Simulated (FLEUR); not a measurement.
# Magnetic state of SmBi from several starts

Aim: find out whether SmBi carries moments, and which collinear order costs least.

Program: FLEUR MaX-R8.1. Level of theory: PBE with U = 6.7 eV, J = 0.7 eV on Sm f; all-electron FLAPW, Dirac cores, scalar-relativistic bands. Results are calculated unless marked as measured.

This is a report of a sequence of runs, with most program output left out.

## Step 1: The structure

The structure is cubic, space group Fm-3m (No. 225). Conventional cell: a = 6.362 Å, b = 6.362 Å, c = 6.362 Å, α = 90.00°, β = 90.00°, γ = 90.00°. Sm has 6 Bi at 3.18 Å nearest. Nearest to Bi lie 6 Sm at 3.18 Å. Farther neighbours are not listed.

Structure file:

```xyz
2
Lattice="0.0000 3.1810 3.1810 3.1810 0.0000 3.1810 3.1810 3.1810 0.0000" Properties=species:S:1:pos:R:3 pbc="T T T"
Sm    0.0000    0.0000    0.0000
Bi    3.1810    3.1810    3.1810
```

## Step 2: Start 1: ferro +

The parallel start is the test of whether parallel moments hold. The U counters the self-interaction that shrinks the moments of a localised shell.

The file n_mmp_mat seeds the f occupations with whole cubic orbitals by Hund's first rule, so that the U acts from the first pass. inpgen writes inp.xml from crystal.txt; cutoffs, mixing, functional, smearing and local orbitals are then set in the file. The k list default-1 (kpts.xml, not shown) is a Γ-centred 6×6×6 mesh; where the ranks do not divide the number of points, some are split in two of half the weight.

inp.xml

```
<?xml version="1.0" encoding="UTF-8" standalone="no"?>
<fleurInput fleurInputVersion="0.39">
   <comment>
      SmBi
   </comment>
   <calculationSetup>
      <cutoffs Kmax="3.6" Gmax="10.8" GmaxXC="10.8" numbands="0"/>
      <scfLoop itmax="130" minDistance="0.0001" maxIterBroyd="15" imix="Anderson" alpha="0.05" precondParam="0.0" spinf="2.0" sdNocoIR="T"/>
      <coreElectrons ctail="T" frcor="F" kcrel="0" coretail_lmax="0"/>
      <xcFunctional name="pbe" relativisticCorrections="F"/>
      <magnetism jspins="2"/>
      <soc l_soc="F" theta="0.0" phi="0.0" spav="F"/>
      <expertModes spex="0" secvar="F"/>
      <geometryOptimization l_f="F" forcealpha="1.0" forcemix="BFGS" epsdisp="0.00001" epsforce="0.00001"/>
      <ldaU l_linMix="F" mixParam="0.05" spinf="1.0"/>
   </calculationSetup>
   <cell>
      <bzIntegration valenceElectrons="31.0" mode="hist" fermiSmearingEnergy="0.00183747">
         <kPointListSelection listName="default-1"/>
         <xi:include xmlns:xi="http://www.w3.org/2001/XInclude" href="kpts.xml"> </xi:include>
      </bzIntegration>
      <xi:include xmlns:xi="http://www.w3.org/2001/XInclude" href="sym.xml"> </xi:include>
      <bulkLattice scale="1.0">
         <bravaisMatrix>
            <row-1>    0.0000000000000000     6.0112188023525999     6.0112188023525999</row-1>
            <row-2>    6.0112188023525999     0.0000000000000000     6.0112188023525999</row-2>
            <row-3>    6.0112188023525999     6.0112188023525999     0.0000000000000000</row-3>
         </bravaisMatrix>
      </bulkLattice>
   </cell>
   <atomSpecies>
      <species name="Samarium (5.001" element="Sm" atomicNumber="62">
         <mtSphere radius="2.8" gridPoints="925" logIncrement="0.014"/>
         <atomicCutoffs lmax="10" lnonsphr="8"/>
         <electronConfig flipSpins="F">
            <coreConfig>(1s1/2) (2s1/2) (2p1/2) (2p3/2) (3s1/2) (3p1/2) (3p3/2) (4s1/2) (3d3/2) (3d5/2) (4p1/2) (4p3/2) (4d3/2) (4d5/2)</coreConfig>
            <valenceConfig>(5s1/2) (5p1/2) (5p3/2) (6s1/2) (4f5/2) (4f7/2)</valenceConfig>
            <stateOccupation state="(4f5/2)" spinUp="2.0719285714286" spinDown="0.4995"/>
            <stateOccupation state="(4f7/2)" spinUp="3.4285714285714" spinDown="0.0"/>
         </electronConfig>
         <energyParameters s="6" p="6" d="5" f="4"/>
         <ldaU l="3" U="6.7" J="0.7" l_amf="F"/>
         <lo type="SCLO" l="0" n="5" eDeriv="0"/>
         <lo type="SCLO" l="1" n="5" eDeriv="0"/>
      </species>
      <species name="Bismuth (Bi)" element="Bi" atomicNumber="83">
         <mtSphere radius="2.8" gridPoints="925" logIncrement="0.015"/>
         <atomicCutoffs lmax="10" lnonsphr="8"/>
         <electronConfig flipSpins="F">
            <coreConfig>(1s1/2) (2s1/2) (2p1/2) (2p3/2) (3s1/2) (3p1/2) (3p3/2) (4s1/2) (3d3/2) (3d5/2) (4p1/2) (4p3/2) (5s1/2) (4d3/2) (4d5/2) (5p1/2) (5p3/2) (4f5/2) (4f7/2)</coreConfig>
            <valenceConfig>(6s1/2) (5d3/2) (5d5/2) (6p1/2) (6p3/2)</valenceConfig>
            <stateOccupation state="(6p1/2)" spinUp="0.500000" spinDown="0.500000"/>
            <stateOccupation state="(6p3/2)" spinUp="1.000000" spinDown="1.000000"/>
         </electronConfig>
         <energyParameters s="6" p="6" d="6" f="5"/>
         <lo type="SCLO" l="2" n="5" eDeriv="0"/>
      </species>
   </atomSpecies>
   <atomGroups>
      <atomGroup species="Samarium (5.001">
         <relPos label="                   1">.0000000000 .0000000000 .0000000000</relPos>
         <force calculate="T" relaxXYZ="TTT"/>
      </atomGroup>
      <atomGroup species="Bismuth (Bi)">
         <relPos label="                   2">1.000/2.000 1.000/2.000 1.000/2.000</relPos>
         <force calculate="T" relaxXYZ="TTT"/>
      </atomGroup>
   </atomGroups>
   <output dos="F" band="F" slice="F">
      <bandDOS minEnergy="-.5*Htr" maxEnergy="0.5*Htr" sigma="0.015" storeEVData="T"/>
      <plotting iplot="0" polar="F">
         <plot TwoD="T" vec1="  1.0  0.0  0.0" vec2="  0.0  1.0  0.0" vec3="  0.0  0.0  1.0" zero="  0.0  0.0  0.0" file="plot"/>
      </plotting>
      <moessbauerParams electricFieldGradient="F" isomerShift="F" coreHyperfine="F" valenceHyperfine="F"/>
   </output>
</fleurInput>
```

crystal.txt

```
SmBi
&input film=F cartesian=F /
0.00000000000  3.18100000000  3.18100000000
3.18100000000  0.00000000000  3.18100000000
3.18100000000  3.18100000000  0.00000000000
1.8897261246
1.0 1.0 1.0

2
62 0.00000000000  0.00000000000  0.00000000000 : 5.001
83 0.50000000000  0.50000000000  0.50000000000

&kpt div1=6 div2=6 div3=6 gamma=T /
```

On the command line:

```
$ OMP_NUM_THREADS=1 inpgen -f crystal.txt > inpgen.log  # inp.xml is then edited as shown
$ OMP_NUM_THREADS=1 mpirun -n 4 fleur_MPI > fleur.log
```

The job ended after 26 s (4 MPI ranks of Arm Neoverse V1, shared host; peak memory 0.23 GiB).

This step gave:

| Property | Result |
| --- | --- |
| free energy | -871207.7211 eV |
| program's band gap on this mesh (in a metal only a level spacing) | 0.001673 eV |
| magnetization | 5.499 μB |
| final state | ferromagnetic, with opposed induced moments |
| largest moment | 5.541 μB |

After 28 cycles the largest moment stands at 5.54 μB.

## Step 3: Start 2: antiferro q=(0,0,1/2) +-

Another pattern of signs weighs the neighbour shells otherwise.

The cell is doubled to 4 atoms to hold this order. The mesh is halved along the doubled vector, so that both cells sample the same points. The k list default-1 (kpts.xml, not shown) is a Γ-centred 6×6×3 mesh.

inp.xml, as its differences from that of step 2:

```diff
@@ -17,3 +17,3 @@
    <cell>
-      <bzIntegration valenceElectrons="31.0" mode="hist" fermiSmearingEnergy="0.00183747">
+      <bzIntegration valenceElectrons="62.0" mode="hist" fermiSmearingEnergy="0.00183747">
          <kPointListSelection listName="default-1"/>
@@ -26,3 +26,3 @@
             <row-2>    6.0112188023525999     0.0000000000000000     6.0112188023525999</row-2>
-            <row-3>    6.0112188023525999     6.0112188023525999     0.0000000000000000</row-3>
+            <row-3>   12.0224376047051997    12.0224376047051997     0.0000000000000000</row-3>
          </bravaisMatrix>
@@ -39,2 +39,16 @@
             <stateOccupation state="(4f7/2)" spinUp="3.4285714285714" spinDown="0.0"/>
+         </electronConfig>
+         <energyParameters s="6" p="6" d="5" f="4"/>
+         <ldaU l="3" U="6.7" J="0.7" l_amf="F"/>
+         <lo type="SCLO" l="0" n="5" eDeriv="0"/>
+         <lo type="SCLO" l="1" n="5" eDeriv="0"/>
+      </species>
+      <species name="Samarium (-5.001" element="Sm" atomicNumber="62">
+         <mtSphere radius="2.8" gridPoints="925" logIncrement="0.014"/>
+         <atomicCutoffs lmax="10" lnonsphr="8"/>
+         <electronConfig flipSpins="F">
+            <coreConfig>(1s1/2) (2s1/2) (2p1/2) (2p3/2) (3s1/2) (3p1/2) (3p3/2) (4s1/2) (3d3/2) (3d5/2) (4p1/2) (4p3/2) (4d3/2) (4d5/2)</coreConfig>
+            <valenceConfig>(5s1/2) (5p1/2) (5p3/2) (6s1/2) (4f5/2) (4f7/2)</valenceConfig>
+            <stateOccupation state="(4f5/2)" spinUp="0.4995" spinDown="2.0719285714286"/>
+            <stateOccupation state="(4f7/2)" spinUp="0.0" spinDown="3.4285714285714"/>
          </electronConfig>
@@ -63,4 +77,9 @@
       </atomGroup>
+      <atomGroup species="Samarium (-5.001">
+         <relPos label="                   2">.0000000000 .0000000000 1.000/2.000</relPos>
+         <force calculate="T" relaxXYZ="TTT"/>
+      </atomGroup>
       <atomGroup species="Bismuth (Bi)">
-         <relPos label="                   2">1.000/2.000 1.000/2.000 1.000/2.000</relPos>
+         <relPos label="                   3">1.000/2.000 1.000/2.000 1.000/4.000</relPos>
+         <relPos label="                   4">1.000/2.000 1.000/2.000 -1.000/4.000</relPos>
          <force calculate="T" relaxXYZ="TTT"/>
```

crystal.txt

```
SmBi
&input film=F cartesian=F /
0.00000000000  3.18100000000  3.18100000000
3.18100000000  0.00000000000  3.18100000000
6.36200000000  6.36200000000  0.00000000000
1.8897261246
1.0 1.0 1.0

4
62 0.00000000000  0.00000000000  0.00000000000 : 5.001
62 0.00000000000  0.00000000000  0.50000000000 : -5.001
83 0.50000000000  0.50000000000  0.25000000000
83 0.50000000000  0.50000000000  0.75000000000

&kpt div1=6 div2=6 div3=3 gamma=T /
```

It took 8.8 min on 4 MPI ranks; peak memory 0.52 GiB.

Spin moment in the muffin-tin sphere by atom:

| atom | spin moment in the muffin-tin sphere (μB) |
| --- | --- |
| Sm1 | 5.20 |
| Sm2 | -5.20 |
| Bi3 | 0.00 |
| Bi4 | 0.00 |

Numbers from this step:

```
free energy                                                       : -1742418.8741 eV
program's band gap on this mesh (in a metal only a level spacing) : 3.16e-8 eV
magnetization                                                     : 0 μB
final state                                                       : antiferromagnetic
```

It lies 1716 meV a seeded atom under the first start (under a U so large a difference can come mostly from another filling of the orbitals), and its largest moment is 5.20 μB against 5.54 μB.

## Step 4: Start 3: antiferro q=(0,1/2,1/2) +-

An opposed order shows whether neighbours prefer unlike signs.

This order needs a doubled cell of 4 atoms. The mesh is halved along the doubled vector, so that both cells sample the same points. The k list default-1 (kpts.xml, not shown) is a Γ-centred 6×3×6 mesh.

inp.xml, as its differences from that of step 3:

```diff
@@ -25,4 +25,4 @@
             <row-1>    0.0000000000000000     6.0112188023525999     6.0112188023525999</row-1>
-            <row-2>    6.0112188023525999     0.0000000000000000     6.0112188023525999</row-2>
-            <row-3>   12.0224376047051997    12.0224376047051997     0.0000000000000000</row-3>
+            <row-2>   12.0224376047051997     0.0000000000000000    12.0224376047051997</row-2>
+            <row-3>   12.0224376047051997     6.0112188023525999     6.0112188023525999</row-3>
          </bravaisMatrix>
@@ -78,3 +78,3 @@
       <atomGroup species="Samarium (-5.001">
-         <relPos label="                   2">.0000000000 .0000000000 1.000/2.000</relPos>
+         <relPos label="                   2">.0000000000 1.000/2.000 .0000000000</relPos>
          <force calculate="T" relaxXYZ="TTT"/>
@@ -82,4 +82,7 @@
       <atomGroup species="Bismuth (Bi)">
-         <relPos label="                   3">1.000/2.000 1.000/2.000 1.000/4.000</relPos>
-         <relPos label="                   4">1.000/2.000 1.000/2.000 -1.000/4.000</relPos>
+         <relPos label="                   3">1.000/2.000 .0000000000 1.000/2.000</relPos>
+         <force calculate="T" relaxXYZ="TTT"/>
+      </atomGroup>
+      <atomGroup species="Bismuth (Bi)">
+         <relPos label="                   4">1.000/2.000 1.000/2.000 1.000/2.000</relPos>
          <force calculate="T" relaxXYZ="TTT"/>
```

crystal.txt

```
SmBi
&input film=F cartesian=F /
0.00000000000  3.18100000000  3.18100000000
6.36200000000  0.00000000000  6.36200000000
6.36200000000  3.18100000000  3.18100000000
1.8897261246
1.0 1.0 1.0

4
62 0.00000000000  0.00000000000  0.00000000000 : 5.001
62 0.00000000000  0.50000000000  0.00000000000 : -5.001
83 0.50000000000  0.00000000000  0.50000000000
83 0.50000000000  0.50000000000  0.50000000000

&kpt div1=6 div2=3 div3=6 gamma=T /
```

Wall time 14 min (4 MPI ranks); peak memory 0.52 GiB.

Spin moment in the muffin-tin sphere by atom:

| atom | spin moment in the muffin-tin sphere (μB) |
| --- | --- |
| Sm1 | 5.17 |
| Sm2 | -5.17 |
| Bi3 | 0.03 |
| Bi4 | -0.03 |

This step gave:

```yaml
free_energy: -1742418.8609 eV
program_s_band_gap_on_this_mesh_in_a_metal_only_a_level_spacing: 2.22e-8 eV
magnetization: 0 μB
final_state: antiferromagnetic
```

It lies 1709 meV a seeded atom under the first start (under a U so large a difference can come mostly from another filling of the orbitals), and its largest moment is 5.17 μB against 5.54 μB.

## Step 5: Energies of the orders

Free energies are divided by the number of seeded atoms, so that cells of unlike size compare. Wavevectors q in the names are fractions of the primitive cell's reciprocal vectors.

Orders:

| start | final state | typed order kept | energy over the lowest (meV a seeded atom) | largest sphere moment (μB) | net moment (μB a primitive cell) | mesh matched | CPU time (s) |
| --- | --- | --- | --- | --- | --- | --- | --- |
| ferro + | ferromagnetic, with opposed induced moments | yes | 1716 | 5.541 | 5.499 | yes | 101.9 |
| antiferro q=(0,0,1/2) +- | antiferromagnetic | yes | 0 | 5.203 | 0 | yes | 2119 |
| antiferro q=(0,1/2,1/2) +- | antiferromagnetic | yes | 6.595 | 5.171 | 0 | yes | 3335 |

Eigenvalues of the occupation matrices of the first corrected atom:

| start | majority spin | minority spin |
| --- | --- | --- |
| ferro + | 0.99 0.99 0.99 0.99 0.52 0.52 0.52 | 0.00 0.00 0.00 0.00 0.00 0.00 0.00 |
| antiferro q=(0,0,1/2) +- | 0.99 0.99 0.99 0.99 0.99 0.07 0.06 | 0.01 0.01 0.01 0.00 0.00 0.00 0.00 |
| antiferro q=(0,1/2,1/2) +- | 0.99 0.99 0.99 0.99 0.99 0.07 0.05 | 0.01 0.01 0.01 0.00 0.00 0.00 0.00 |

## Step 6: What came out

```
moments, largest by run : 5.54, 5.20, 5.17 μB
spread of the energies  : 1716 meV a seeded atom
```

No order can be named lowest. Under a U these runs seem to end in unlike orbital states: the occupations of the corrected shell differ between them, or their energies lie too far apart for exchange. The differences are then no exchange energies. Open f shells have many stationary orbital fillings, so the state need not be the lowest, and spin-only moments miss the orbital part.

[Logs and program files are shortened in this print: banners, set-up blocks, solver, clock and traceback lines can be left out without a mark of their own.]

[Logs are printed without paths, hosts, clocks, repeated set-up lines and the standing remarks that a program may print on its own settings, such as how far it seeks lower states.]

[Hosts, paths, dates, database ids (printed as entryN), source tags and the programs' standing remarks are cut or masked in the printed files.]

[Where a cell is said to come from a database of computed structures, the database is the Materials Project.]
